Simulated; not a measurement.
# Monolayer SrBi2O4: surface electronic structure, part 2 of 4

Aim: the bands that angle-resolved photoemission would see on monolayer SrBi2O4, and the vacuum level. Spin–orbit coupling is left out of the bands unless a step names it.

DFT, LDA, plane-wave PAW, default files, scalar-relativistic.

So far, gap on the k-mesh (eV): step 2 (the crystal that the slab is cut from) 2.58.

## 3. Relaxation

System of this step: SrBi2O4. The cell holds 14 atoms: 4 Bi, 8 O and 2 Sr. Cell: a = 4.339 Å, b = 6.209 Å, c = 21.637 Å, α = 90.0°, β = 90.0°, γ = 90.0°. It derives from SrBi2O4. How the cell was made: sheets cut from a layered crystal; 1 sheet. Regions: L1, 4 atoms (2 Bi and 2 O); L2, 2 atoms (2 O); L3, 1 atom (1 Sr); in, 3 atoms (1 Sr and 2 O); rest, 4 atoms (2 Bi and 2 O). Vacuum lies along c.

Levels and vacuum steps follow bond lengths, so the atoms are relaxed first. A dispersion term is on. Its parameters are those fitted for PBE, a rough choice beside LDA, which binds strongly by itself.

Contents of input.yaml:

```yaml
crystal:
  lattice:
    - [4.339060891, 0.0, 0.0]
    - [0.0, 6.20938578, 0.0]
    - [0.0, 0.0, 21.6372254022]
  atoms:
    - { symbol: Bi, position: [0.0, 0.596185103, 0.65337515] }
    - { symbol: O, position: [0.0, 0.9418589, 0.644026747] }
    - { symbol: O, position: [0.5, 0.701294231, 0.641130325] }
    - { symbol: Bi, position: [0.5, 0.05036183, 0.637205014] }
    - { symbol: O, position: [0.0, 0.494179429, 0.563382719] }
    - { symbol: O, position: [0.5, 0.0506572, 0.543503793] }
    - { symbol: Sr, position: [0.5, 0.663178247, 0.51046578] }
    - { symbol: Sr, position: [0.0, 0.183209337, 0.48953422] }
    - { symbol: O, position: [0.0, 0.795730384, 0.456496207] }
    - { symbol: O, position: [0.5, 0.352208156, 0.436617281] }
    - { symbol: Bi, position: [0.0, 0.796025754, 0.362794986] }
    - { symbol: O, position: [0.0, 0.145093353, 0.358869675] }
    - { symbol: O, position: [0.5, 0.904528685, 0.355973253] }
    - { symbol: Bi, position: [0.5, 0.250202481, 0.34662485] }
kpoints:
  mp_grid: { grid: [6, 4, 1] }
scf:
  occupations: { method: fermi_dirac, width: 0.02 }
  n_extra_bands: 12
hamiltonian:
  xc: lda
  pseudopotentials: { kind: paw }
  dispersion: d3bj
output:
  forces: true
  write_potential: true
  volumetric_format: []
relax:
  f_tol: 0.03
  max_steps: 45
  cell: { fix: [c, alpha, beta] }
```

Command:

```sh
$ dft run input.yaml --threads 4 --pin off --max-ram 14336MiB --backend cpu --events-out ev --progress --plain --runs-dir out
```

Numbers of over 12 decimals in the logs are rounded to 6 here.

Log:

```text
Warning: the engine holds no damping parameters fitted to this dispersion correction and functional, so the run takes those fitted to pbe (hamiltonian.dispersion, under Limitations)
[...]
Crystal: 14 atoms, lattice volume = 582.970 Å³
Basis set: ecut = 420 eV, 11395 PW (Γ)
Bands: 76, of which v1, the nominal top of the filled ones, is band 64 counted from 1 (63 counted from 0)
Symmetry: 4 space group operations
[...]
k-points: 12 of 24
[...]
SCF iter   1: F=—  HF=-59680.381366 eV  |F-HF|=—  |Δ(HF+E_count)|=         —  Δρ=8.83e-3  dr2=4.25e-1  ethr=1.77e-3  ⟨swp⟩=11.2  Hψ=4852  notcnv=0  defer=3
[...]
SCF iter   9: F=-59680.283539 eV  HF=-59680.283539 eV  |F-HF|=1.93e-8  |Δ(HF+E_count)|=   1.76e-7  Δρ=2.80e-6  dr2=3.80e-8  ethr=7.81e-11  ⟨swp⟩=9.0  Hψ=7384  notcnv=0
SCF 1 converged in 9 iterations: F = -59680.283539 eV  dr2 = 3.80e-8
[...]
relax step   1: F+E_penalty+E_count = -59680.28353892 eV  Δ(F+E_penalty+E_count) = +0.000e0 eV  max|allowed force component| = 7.646e-1 eV/Å  Δτ_max = 0.0000 Å  P = -2.548 GPa  Ω = 582.970 Å³  fix = [c, alpha, beta]  reactions: c -2.284 GPa; alpha +0.177 GPa/rad  (9 SCF iters, dr2 threshold 1.00e-7 eV, accepted)
Crystal: 14 atoms, lattice volume = 543.529 Å³
Basis set: ecut = 420 eV, 10533 PW (Γ)
[...]
iter 1 solved again at ethr=1.72e-3 eV; its pass at ethr=3.10e-3 eV (dr2=2.21e0 eV) is discarded
[...]
SCF iter   9: F=-59680.522154 eV  HF=-59680.522154 eV  |F-HF|=4.87e-10  |Δ(HF+E_count)|=   7.92e-7  Δρ=6.44e-6  dr2=1.61e-7  ethr=1.09e-9  ⟨swp⟩=11.8  Hψ=8422  notcnv=0
SCF 2 converged in 9 iterations: F = -59680.522154 eV  dr2 = 1.61e-7
relax step   2: F+E_penalty+E_count = -59680.52215383 eV  Δ(F+E_penalty+E_count) = -2.386e-1 eV  max|allowed force component| = 6.344e-1 eV/Å  Δτ_max = 0.1928 Å  P = +1.524 GPa  Ω = 543.529 Å³  energy of the carried Pulay correction = +6.256e-2 eV  fix = [c, alpha, beta]  reactions: c +1.521 GPa; alpha -0.079 GPa/rad  (9 SCF iters, dr2 threshold 1.40e-6 eV, accepted)
Crystal: 14 atoms, lattice volume = 542.256 Å³
Basis set: ecut = 420 eV, 10521 PW (Γ)
[...]
SCF iter   8: F=-59680.742824 eV  HF=-59680.742824 eV  |F-HF|=5.01e-7  |Δ(HF+E_count)|=   8.70e-8  Δρ=1.54e-5  dr2=9.64e-7  ethr=1.09e-9  ⟨swp⟩=12.0  Hψ=8166  notcnv=0
SCF 3 converged in 8 iterations: F = -59680.742824 eV  dr2 = 9.64e-7
relax step   3: F+E_penalty+E_count = -59680.74282359 eV  Δ(F+E_penalty+E_count) = -2.207e-1 eV  max|allowed force component| = 1.814e-1 eV/Å  Δτ_max = 0.1446 Å  P = -0.096 GPa  Ω = 542.256 Å³  energy of the carried Pulay correction = +6.466e-2 eV  fix = [c, alpha, beta]  reactions: c -0.050 GPa; alpha -0.175 GPa/rad  (8 SCF iters, dr2 threshold 1.40e-6 eV, accepted)
[... from here on, the SCF cycles and remarks between the steps are left out ...]
relax step   4: F+E_penalty+E_count = -59680.78221395 eV  Δ(F+E_penalty+E_count) = -3.939e-2 eV  max|allowed force component| = 1.174e-1 eV/Å  Δτ_max = 0.0426 Å  P = -0.028 GPa  Ω = 538.358 Å³  energy of the carried Pulay correction = +7.109e-2 eV  fix = [c, alpha, beta]  reactions: c +0.065 GPa; alpha -0.190 GPa/rad  (7 SCF iters, dr2 threshold 1.40e-6 eV, accepted)
relax step   5: F+E_penalty+E_count = -59680.89579274 eV  Δ(F+E_penalty+E_count) = -1.136e-1 eV  max|allowed force component| = 3.130e-1 eV/Å  Δτ_max = 0.1966 Å  P = +0.242 GPa  Ω = 520.025 Å³  energy of the carried Pulay correction = +1.020e-1 eV  fix = [c, alpha, beta]  reactions: c +0.497 GPa; alpha -0.252 GPa/rad  (9 SCF iters, dr2 threshold 8.62e-7 eV, accepted)
relax step   6: F+E_penalty+E_count = -59680.92718273 eV  Δ(F+E_penalty+E_count) = -3.139e-2 eV  max|allowed force component| = 3.364e-1 eV/Å  Δτ_max = 0.1410 Å  P = +0.234 GPa  Ω = 510.828 Å³  energy of the carried Pulay correction = +1.179e-1 eV  fix = [c, alpha, beta]  reactions: c +0.478 GPa; alpha -0.056 GPa/rad  (8 SCF iters, dr2 threshold 1.40e-6 eV, accepted)
relax step   7: F+E_penalty+E_count = -59680.94851424 eV  Δ(F+E_penalty+E_count) = -2.133e-2 eV  max|allowed force component| = 1.046e-1 eV/Å  Δτ_max = 0.0721 Å  P = +0.036 GPa  Ω = 515.277 Å³  energy of the carried Pulay correction = +1.102e-1 eV  fix = [c, alpha, beta]  reactions: c -0.049 GPa; alpha +0.064 GPa/rad  (7 SCF iters, dr2 threshold 1.40e-6 eV, accepted)
relax step   8: F+E_penalty+E_count = -59680.94620096 eV  Δ(F+E_penalty+E_count) = +2.313e-3 eV  max|allowed force component| = 8.119e-2 eV/Å  Δτ_max = 0.0281 Å  P = +0.049 GPa  Ω = 518.363 Å³  energy of the carried Pulay correction = +1.048e-1 eV  fix = [c, alpha, beta]  reactions: c +0.124 GPa; alpha +0.037 GPa/rad  (7 SCF iters, dr2 threshold 6.83e-7 eV, accepted)
relax step   9: F+E_penalty+E_count = -59680.94732177 eV  Δ(F+E_penalty+E_count) = -1.121e-3 eV  max|allowed force component| = 2.111e-2 eV/Å  Δτ_max = 0.0157 Å  P = +0.004 GPa  Ω = 518.966 Å³  energy of the carried Pulay correction = +1.038e-1 eV  fix = [c, alpha, beta]  reactions: c +0.089 GPa; alpha +0.026 GPa/rad  (7 SCF iters, dr2 threshold 4.12e-7 eV, accepted)
relax step  10: F+E_penalty+E_count = -59680.94884178 eV  Δ(F+E_penalty+E_count) = -1.520e-3 eV  max|allowed force component| = 6.052e-3 eV/Å  Δτ_max = 0.0044 Å  P = +0.049 GPa  Ω = 518.192 Å³  energy of the carried Pulay correction = +1.051e-1 eV  fix = [c, alpha, beta]  reactions: c +0.104 GPa; alpha +0.007 GPa/rad  (7 SCF iters, dr2 threshold 9.49e-9 eV, accepted)
relax step  11: F+E_penalty+E_count = -59680.89563344 eV  Δ(F+E_penalty+E_count) = +5.321e-2 eV  max|allowed force component| = 7.059e-3 eV/Å  Δτ_max = 0.0000 Å  P = -0.121 GPa  Ω = 518.192 Å³  fix = [c, alpha, beta]  reactions: c -0.019 GPa; alpha +0.007 GPa/rad  stress off target by 2.24e-1 GPa on what of the cell is left free  SCF on the basis re-selected at this cell (its energy is not comparable with the rows above)  (8 SCF iters)
relax step  12: F+E_penalty+E_count = -59680.90663266 eV  Δ(F+E_penalty+E_count) = -1.100e-2 eV  max|allowed force component| = 4.354e-2 eV/Å  Δτ_max = 0.0253 Å  P = -0.032 GPa  Ω = 513.235 Å³  energy of the carried Pulay correction = +8.437e-3 eV  fix = [c, alpha, beta]  reactions: c -0.051 GPa; alpha -0.006 GPa/rad  (8 SCF iters, dr2 threshold 1.25e-7 eV, accepted)
relax step  13: F+E_penalty+E_count = -59680.90607726 eV  Δ(F+E_penalty+E_count) = +5.554e-4 eV  max|allowed force component| = 1.640e-2 eV/Å  Δτ_max = 0.0086 Å  P = +0.026 GPa  Ω = 513.780 Å³  energy of the carried Pulay correction = +7.531e-3 eV  fix = [c, alpha, beta]  reactions: c +0.027 GPa; alpha +0.008 GPa/rad  (7 SCF iters, dr2 threshold 1.19e-7 eV, accepted)
[...]
SCF iter   1: F=—  HF=-59680.899645 eV  |F-HF|=—  |Δ(HF+E_count)|=         —  Δρ=5.13e-5  dr2=2.02e-6  ethr=1.37e-6  ⟨swp⟩=4.4  Hψ=7690  notcnv=0
eigensolver tolerance schedule: the retry pair's looser diagonalisation over-reported the residual by 868.39 of it (diagonalisation noise at 0.62 of the residual, at the tolerance the schedule requests for it); recorded, not acted on — ethr = c·dr2/N_el stays at c = 1.0e-1
[...]
SCF iter   2: F=—  HF=-59680.899449 eV  |F-HF|=—  |Δ(HF+E_count)|=   1.97e-4  Δρ=2.49e-5  dr2=9.64e-7  ethr=1.58e-9  ⟨swp⟩=3.6  Hψ=2334  notcnv=0
[...]
SCF iter   7: F=-59680.899449 eV  HF=-59680.899449 eV  |F-HF|=1.53e-10  |Δ(HF+E_count)|=  2.18e-11  Δρ=1.06e-7  dr2=4.45e-11  ethr=1.00e-12  ⟨swp⟩=10.8  Hψ=5621  notcnv=0
SCF 14 converged in 7 iterations: F = -59680.899449 eV  dr2 = 4.45e-11
relax step  14: F+E_penalty+E_count = -59680.89944881 eV  Δ(F+E_penalty+E_count) = +6.628e-3 eV  max|allowed force component| = 1.612e-2 eV/Å  Δτ_max = 0.0000 Å  P = +0.012 GPa  Ω = 513.780 Å³  fix = [c, alpha, beta]  reactions: c +0.022 GPa; alpha +0.008 GPa/rad  stress off target by 1.45e-2 GPa on what of the cell is left free  SCF on the basis re-selected at this cell (its energy is not comparable with the rows above)  (7 SCF iters)
[...]
WARN: The output density's exchange-correlation potential varies sharply where the density is thin. Do not read a vacuum level from v_tot or v_xc, or from such a field of the output density. On a cell that repeats whose density bears no net charge and no dipole along the vacuum's axis use v_es (v_loc + v_h of the components); under efield.dipole_correction with no amplitude use v_es + v_field, which holds any externa [...]
SCF converged after 7 iterations
Free energy (F): -59680.899449 eV
[...]
Internal energy: -59680.899449 eV  (E = F + TS)
E sigma→0 (E₀):  -59680.899449 eV
Fermi energy:    2.708778 eV
[...]
--- Forces (eV/Å), atoms counted from 1 ---
  atom   1  Bi     0.00000000    -0.00431766     0.01611923
  atom   2  O      0.00000000    -0.00389347     0.00211360
  atom   3  O      0.00000000    -0.00489800    -0.00384197
  atom   4  Bi     0.00000000     0.00908756    -0.00215879
  atom   5  O      0.00000000     0.00342379     0.00305058
  atom   6  O      0.00000000    -0.00072864     0.00764082
  atom   7  Sr     0.00000000    -0.00316925    -0.00804081
  atom   8  Sr     0.00000000     0.00316925     0.00804081
  atom   9  O      0.00000000     0.00072864    -0.00764082
  atom  10  O      0.00000000    -0.00342379    -0.00305058
  atom  11  Bi     0.00000000    -0.00908756     0.00215879
  atom  12  O      0.00000000     0.00489800     0.00384197
  atom  13  O      0.00000000     0.00389347    -0.00211360
  atom  14  Bi     0.00000000     0.00431766    -0.01611923
  max |Σ_I F_I| component: 8.67e-19 eV/Å
--- Stress (GPa, compression-positive) ---
        0.014492       0.000000       0.000000
        0.000000       0.000160      -0.007697
        0.000000      -0.007697       0.021855
  P = ⅓ Tr σ = 0.0122 GPa (0.122 kbar)
--- Band table (eV; the first three rows and the last of 12) ---
  k-point 0: bands = [... 60 lower, 0.5899, 0.7141, 0.8191, 1.0753, 4.5826, 4.6713, 5.4085, 5.4417, ... 8 higher]
  k-point 1: bands = [... 60 lower, 0.6109, 0.6503, 0.7783, 1.0408, 4.7118, 4.7652, 4.9097, 5.0393, ... 8 higher]
  k-point 2: bands = [... 60 lower, 0.5468, 0.5516, 0.9686, 0.9919, 4.4296, 4.5878, 4.8980, 4.9441, ... 8 higher]
  k-point 11: bands = [... 60 lower, 0.7177, 0.7177, 0.7941, 0.7941, 4.6910, 4.6910, 4.8058, 4.8058, ... 8 higher]
--- Relaxed structure (12 steps of the walk, 12 accepted, 2 SCFs on fresh bases) ---
  F+E_penalty+E_count = -59680.89944881 eV   max|allowed force component| = 1.612e-2 eV/Å   (the final SCF, on the basis selected at the relaxed cell)
  cell:  # Å, volume = 513.7796 Å³
    - [4.225326, 0, 0]
    - [0, 5.619725, 0]
    - [0, 0, 21.6372254022]
  atoms:
    - { symbol: Bi, position: [0, 0.629950, 0.657717] }
    - { symbol: O, position: [0, 0.994911, 0.635646] }
    - { symbol: O, position: [0.5, 0.734626, 0.637006] }
    - { symbol: Bi, position: [0.5, 0.124363, 0.625334] }
    - { symbol: O, position: [0, 0.465568, 0.573801] }
    - { symbol: O, position: [0.5, 0.083567, 0.533062] }
    - { symbol: Sr, position: [0.5, 0.654165, 0.517720] }
    - { symbol: Sr, position: [0, 0.192222, 0.482280] }
    - { symbol: O, position: [0, 0.762821, 0.466938] }
    - { symbol: O, position: [0.5, 0.380819, 0.426199] }
    - { symbol: Bi, position: [0, 0.722024, 0.374666] }
    - { symbol: O, position: [0, 0.111762, 0.362994] }
    - { symbol: O, position: [0.5, 0.851476, 0.364354] }
    - { symbol: Bi, position: [0.5, 0.216437, 0.342283] }
```

The job ended after 2.5 min (4 threads of Arm Neoverse V1, shared host; peak memory 1.4 GiB).

Step by step:

```csv
step,energy less that of the first step (eV),largest force component (eV/Å),pressure (GPa),volume (Å³)
1,0.0000,0.7646,-2.55,582.97
2,-0.2386,0.6344,1.52,543.53
3,-0.4593,0.1814,-0.10,542.26
4,-0.4987,0.1174,-0.03,538.36
5,-0.6123,0.3130,0.24,520.02
6,-0.6436,0.3364,0.23,510.83
7,-0.6650,0.1046,0.04,515.28
8,-0.6627,0.0812,0.05,518.36
9,-0.6638,0.0211,0.00,518.97
10,-0.6653,0.0061,0.05,518.19
11*,-0.6121,0.0071,-0.12,518.19
12,-0.6231,0.0435,-0.03,513.23
13,-0.6225,0.0164,0.03,513.78
14*,-0.6159,0.0161,0.01,513.78
```

Relaxation steps marked * repeat the geometry before them on a plane-wave basis chosen anew for their cell, so energy and pressure can jump there.

Forces are held to the 4 operations that the run works with; a distortion that breaks them can't arise in this run.

```csv
cell as run,before,after,change
a (Å),4.339,4.225,-2.6 %
b (Å),6.209,5.620,-9.5 %
```

The atoms that moved most (Å, along periodic axes as changes of fractional coordinates times the final cell, across vacuum about the mean position):

```csv
atom,dx,dy,dz,length
Bi4,0.000,0.416,-0.257,0.489
Bi11,0.000,-0.416,0.257,0.489
O13,0.000,-0.298,0.181,0.349
O2,0.000,0.298,-0.181,0.349
O6,0.000,0.185,-0.226,0.292
O9,0.000,-0.185,0.226,0.292
O5,0.000,-0.161,0.225,0.277
O10,0.000,0.161,-0.225,0.277
```

The relaxed structure:

```cif
data_structure
_symmetry_space_group_name_H-M 'P 1'
_symmetry_Int_Tables_number 1
_cell_length_a 4.2253
_cell_length_b 5.6197
_cell_length_c 21.6372
_cell_angle_alpha 90.000
_cell_angle_beta 90.000
_cell_angle_gamma 90.000
_cell_volume 513.78
loop_
_atom_site_label
_atom_site_type_symbol
_atom_site_fract_x
_atom_site_fract_y
_atom_site_fract_z
_atom_site_occupancy
Bi1 Bi 0.00000 0.62995 0.65772 1
O2 O 0.00000 0.99491 0.63565 1
O3 O 0.50000 0.73463 0.63701 1
Bi4 Bi 0.50000 0.12436 0.62533 1
O5 O 0.00000 0.46557 0.57380 1
O6 O 0.50000 0.08357 0.53306 1
Sr7 Sr 0.50000 0.65417 0.51772 1
Sr8 Sr 0.00000 0.19222 0.48228 1
O9 O 0.00000 0.76282 0.46694 1
O10 O 0.50000 0.38082 0.42620 1
Bi11 Bi 0.00000 0.72202 0.37467 1
O12 O 0.00000 0.11176 0.36299 1
O13 O 0.50000 0.85148 0.36435 1
Bi14 Bi 0.50000 0.21644 0.34228 1
```

This step gave:

| Quantity | Value |
| --- | --- |
| free energy | -59680.8994 eV |
| Fermi energy | 2.709 eV |
| pressure | 0.01217 GPa |
| gap on the k-mesh | 3.244 eV |
| ionisation potential, upper face | 4.923 eV |
| upper vacuum level less the lowest empty level (Kohn–Sham affinity) | 1.679 eV |
| ionisation potential, lower face | 4.923 eV |

Moves this large partly reflect the lattice, which isn't this functional's own: the parent crystal stands at -4.1 GPa.

## 4. Layer-resolved bands, DOS and potential

The main run: bands along the zone's path, the projected DOS and the planar potential.

Contents of input.yaml:

```yaml
crystal:
  lattice:
    - [4.2253263388, 0.0, 0.0]
    - [0.0, 5.6197249895, 0.0]
    - [0.0, 0.0, 21.6372254022]
  atoms:
    - { symbol: Bi, position: [0.0, 0.6299503296, 0.6577166579] }
    - { symbol: O, position: [0.0, 0.9949112034, 0.6356458514] }
    - { symbol: O, position: [0.5, 0.7346260605, 0.6370058522] }
    - { symbol: Bi, position: [0.5, 0.1243632892, 0.6253343897] }
    - { symbol: O, position: [0.0, 0.4655682876, 0.5738013047] }
    - { symbol: O, position: [0.5, 0.083566892, 0.5330618286] }
    - { symbol: Sr, position: [0.5, 0.6541652387, 0.5177204988] }
    - { symbol: Sr, position: [0.0, 0.1922223456, 0.4822795012] }
    - { symbol: O, position: [0.0, 0.7628206923, 0.4669381714] }
    - { symbol: O, position: [0.5, 0.3808192967, 0.4261986953] }
    - { symbol: Bi, position: [0.0, 0.7220242951, 0.3746656103] }
    - { symbol: O, position: [0.0, 0.1117615238, 0.3629941478] }
    - { symbol: O, position: [0.5, 0.8514763809, 0.3643541486] }
    - { symbol: Bi, position: [0.5, 0.2164372547, 0.3422833421] }
kpoints:
  mp_grid: { grid: [6, 6, 1] }
scf:
  occupations: { method: fermi_dirac, width: 0.02 }
  n_extra_bands: 14
hamiltonian:
  xc: lda
  pseudopotentials: { kind: paw }
output:
  forces: true
  write_potential: true
  volumetric_format: []
  dos:
    projected: true
    de: 0.05
    e_range: [-30, 12]
    method: { smearing: { sigma: 0.12, scheme: gaussian } }
  eigenstates:
    kpoints:
      - [0.5, 0.0, 0.0]
      - [0.45, 0.0, 0.0]
      - [0.4, 0.0, 0.0]
      - [0.35, 0.0, 0.0]
      - [0.3, 0.0, 0.0]
      - [0.25, 0.0, 0.0]
      # [... 28 more points ...]
      - [0.5, 0.125, 0.0]
      - [0.5, 0.0625, 0.0]
    e_range: [-8.0, 6.0]
    unfold:
      supercell_matrix: [[1, 0, 0], [0, 1, 0], [0, 0, 1]]
      layers:
        axis: 3
        edges: [0.157416, 0.426583, 0.426683, 0.573315, 0.573415, 0.842582]
```

Log:

```text
[...]
Crystal: 14 atoms, lattice volume = 513.780 Å³
Basis set: ecut = 420 eV, 9973 PW (Γ)
Bands: 78, of which v1, the nominal top of the filled ones, is band 64 counted from 1 (63 counted from 0)
Symmetry: 4 space group operations
[...]
k-points: 16 of 36
[...]
SCF iter   1: F=—  HF=-59678.121096 eV  |F-HF|=—  |Δ(HF+E_count)|=         —  Δρ=9.00e-3  dr2=3.83e-1  ethr=1.77e-3  ⟨swp⟩=10.4  Hψ=6701  notcnv=0  defer=7
[...]
SCF iter   9: F=-59678.025340 eV  HF=-59678.025340 eV  |F-HF|=4.90e-9  |Δ(HF+E_count)|=   3.38e-7  Δρ=3.10e-6  dr2=3.87e-8  ethr=7.81e-11  ⟨swp⟩=22.2  Hψ=12218  notcnv=0
SCF 1 converged in 9 iterations: F = -59678.025340 eV  dr2 = 3.87e-8
[...]
NSCF: frozen V_eff on 36 k-points
[...]
SCF converged after 9 iterations
Free energy (F): -59678.025340 eV
[...]
Internal energy: -59678.025340 eV  (E = F + TS)
E sigma→0 (E₀):  -59678.025340 eV
Fermi energy:    2.713242 eV
[...]
--- Forces (eV/Å), atoms counted from 1 ---
  atom   1  Bi     0.00000000    -0.00043892     0.13327769
  atom   2  O      0.00000000    -0.00496368     0.03189948
  atom   3  O      0.00000000    -0.00365631     0.02524051
  atom   4  Bi     0.00000000     0.00936215     0.10169798
  atom   5  O      0.00000000    -0.00039602     0.01545497
  atom   6  O      0.00000000     0.00362760     0.01222209
  atom   7  Sr     0.00000000    -0.00569828     0.01022790
  atom   8  Sr     0.00000000     0.00569828    -0.01022790
  atom   9  O      0.00000000    -0.00362760    -0.01222209
  atom  10  O      0.00000000     0.00039602    -0.01545497
  atom  11  Bi     0.00000000    -0.00936215    -0.10169798
  atom  12  O      0.00000000     0.00365631    -0.02524051
  atom  13  O      0.00000000     0.00496368    -0.03189948
  atom  14  Bi     0.00000000     0.00043892    -0.13327769
  max |Σ_I F_I| component: 0.00e0 eV/Å
--- Band table (eV; the first three rows and the last of 16) ---
  k-point 0: bands = [... 60 lower, 0.5898, 0.7140, 0.8190, 1.0752, 4.5827, 4.6714, 5.4084, 5.4416, ... 10 higher]
  k-point 1: bands = [... 60 lower, 0.6260, 0.6847, 0.7562, 1.0596, 4.6598, 4.7282, 5.1050, 5.2093, ... 10 higher]
  k-point 2: bands = [... 60 lower, 0.5691, 0.6070, 0.8545, 1.0248, 4.6388, 4.6944, 4.8852, 4.9599, ... 10 higher]
  k-point 15: bands = [... 60 lower, 0.7176, 0.7176, 0.7940, 0.7940, 4.6910, 4.6910, 4.8057, 4.8057, ... 10 higher]
```

Wall time 44 s (4 threads); peak memory 1.6 GiB; 2.8 min of CPU time.

This step gave:

```yaml
free_energy: -59678.0253 eV
fermi_energy: 2.713 eV
share_of_occupied_states_in_no_projected_shell: 0.0078 of the occupied states in the window
```

[end of part 2 of 4]

[Logs are printed without paths, hosts, clocks, repeated set-up lines and the standing remarks that a program may print on its own settings, such as how far it seeks lower states.]

[Hosts, paths, dates, database ids (printed as entryN), source tags and the programs' standing remarks are cut or masked in the printed files.]

[Maps of the electrostatic potential energy from the program leave out the sawtooth potential of an applied field or a dipole correction, so their vacuum need not be flat; work functions include it.]
